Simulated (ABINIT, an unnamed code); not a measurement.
Two runs on Ba2CaMoO6 (Fm-3m).

It takes space group Fm-3m (No. 225, cubic). Conventional cell: a = 8.380 Å, b = 8.380 Å, c = 8.380 Å, α = 90.00°, β = 90.00°, γ = 90.00°. Nearest to Ba lie 12 O at 2.97 Å. Nearest to Ca lie 6 O at 2.28 Å. Nearest to Mo lie 6 O at 1.91 Å. Nearest to O lie 1 Mo at 1.91 Å and 1 Ca at 2.28 Å and 4 Ba at 2.97 Å. Farther neighbours and most contacts between anions are not listed.

```xyz
10
Lattice="0.0000 4.1901 4.1901 4.1901 0.0000 4.1901 4.1901 4.1901 0.0000" Properties=species:S:1:pos:R:3 pbc="T T T"
Ba    2.0950    2.0950    2.0950
Ba    6.2851    6.2851    6.2851
Ca    0.0000    0.0000    0.0000
Mo    4.1901    4.1901    4.1901
O     2.2782    4.1901    4.1901
O     4.1901    2.2782    4.1901
O     6.1019    4.1901    4.1901
O     4.1901    6.1019    4.1901
O     4.1901    4.1901    2.2782
O     4.1901    4.1901    6.1019
```

The cell and positions come from the Crystallography Open Database and are kept as given unless a step says otherwise. Spin-orbit coupling is left out unless a run names it.

The first (ABINIT, G0W0 on LDA, norm-conserving files, 2×2×2 mesh, 219 bands, screening to 141.5 eV, Godby-Needs plasmon pole) moved the gap on the mesh from 2.13 eV to 3.71 eV.

Question: What gap does the second give (unnamed code, G0W0 on LDA, PAW, 2×2×2 mesh, 219 bands, screening to 141.5 eV, contour deformation)?

3.67 eV, that is −0.03 eV from the first. These two treatments agree here; that need not hold for other pole counts or grids.

In the G0W0 run levels were corrected at 2 k points alone, so a gap called «on the mesh» is the least over those, and an edge elsewhere would be missed.

The 2×2×2 mesh is coarse for this cell (its supercell is 12 Å along the shortest edge). The RPA ε∞ on it, from the LDA start, is 5.35; such meshes misread the long-range screening, most where the gap is narrow.

Measured cost of this study's runs, whether or not they are used above (LDA, Ba2CaMoO6, 10 atoms), on shared hosts:

| program | run | k-mesh | cutoff | bands | empty bands | screening cutoff | frequencies | hardware | wall time |
| --- | --- | --- | --- | --- | --- | --- | --- | --- | --- |
| unnamed code | G0W0 | 2×2×2 | 420 eV | – | 179 | 141.5 eV | contour deformation | 4 threads of Arm Neoverse V1 | 11 s |

Each time is that of one step. Some steps read the files of earlier runs, which need not all be listed here.

[Paths, hosts, dates, memory and timing lines, banners, echoed tables and standing remarks are left out of the program output.]

[Logs are printed without paths, hosts, clocks, repeated set-up lines and the standing remarks that a program may print on its own settings, such as how far it seeks lower states.]

[Runs of the session that timed out or met a known fault of the program may be left out.]

[Hosts, paths, dates, database ids (printed as entryN), source tags and the programs' standing remarks are cut or masked in the printed files.]

[G0W0 gaps are taken among the corrected bands and points alone; a level outside them can change the order at an edge.]

[Where the unnamed code stands beside ABINIT at settings called matched, ABINIT's density can come from a denser mesh and the files from another edition; pairs whose starting gaps differed by over 0.03 eV were left out, so agreement reads better than it is.]
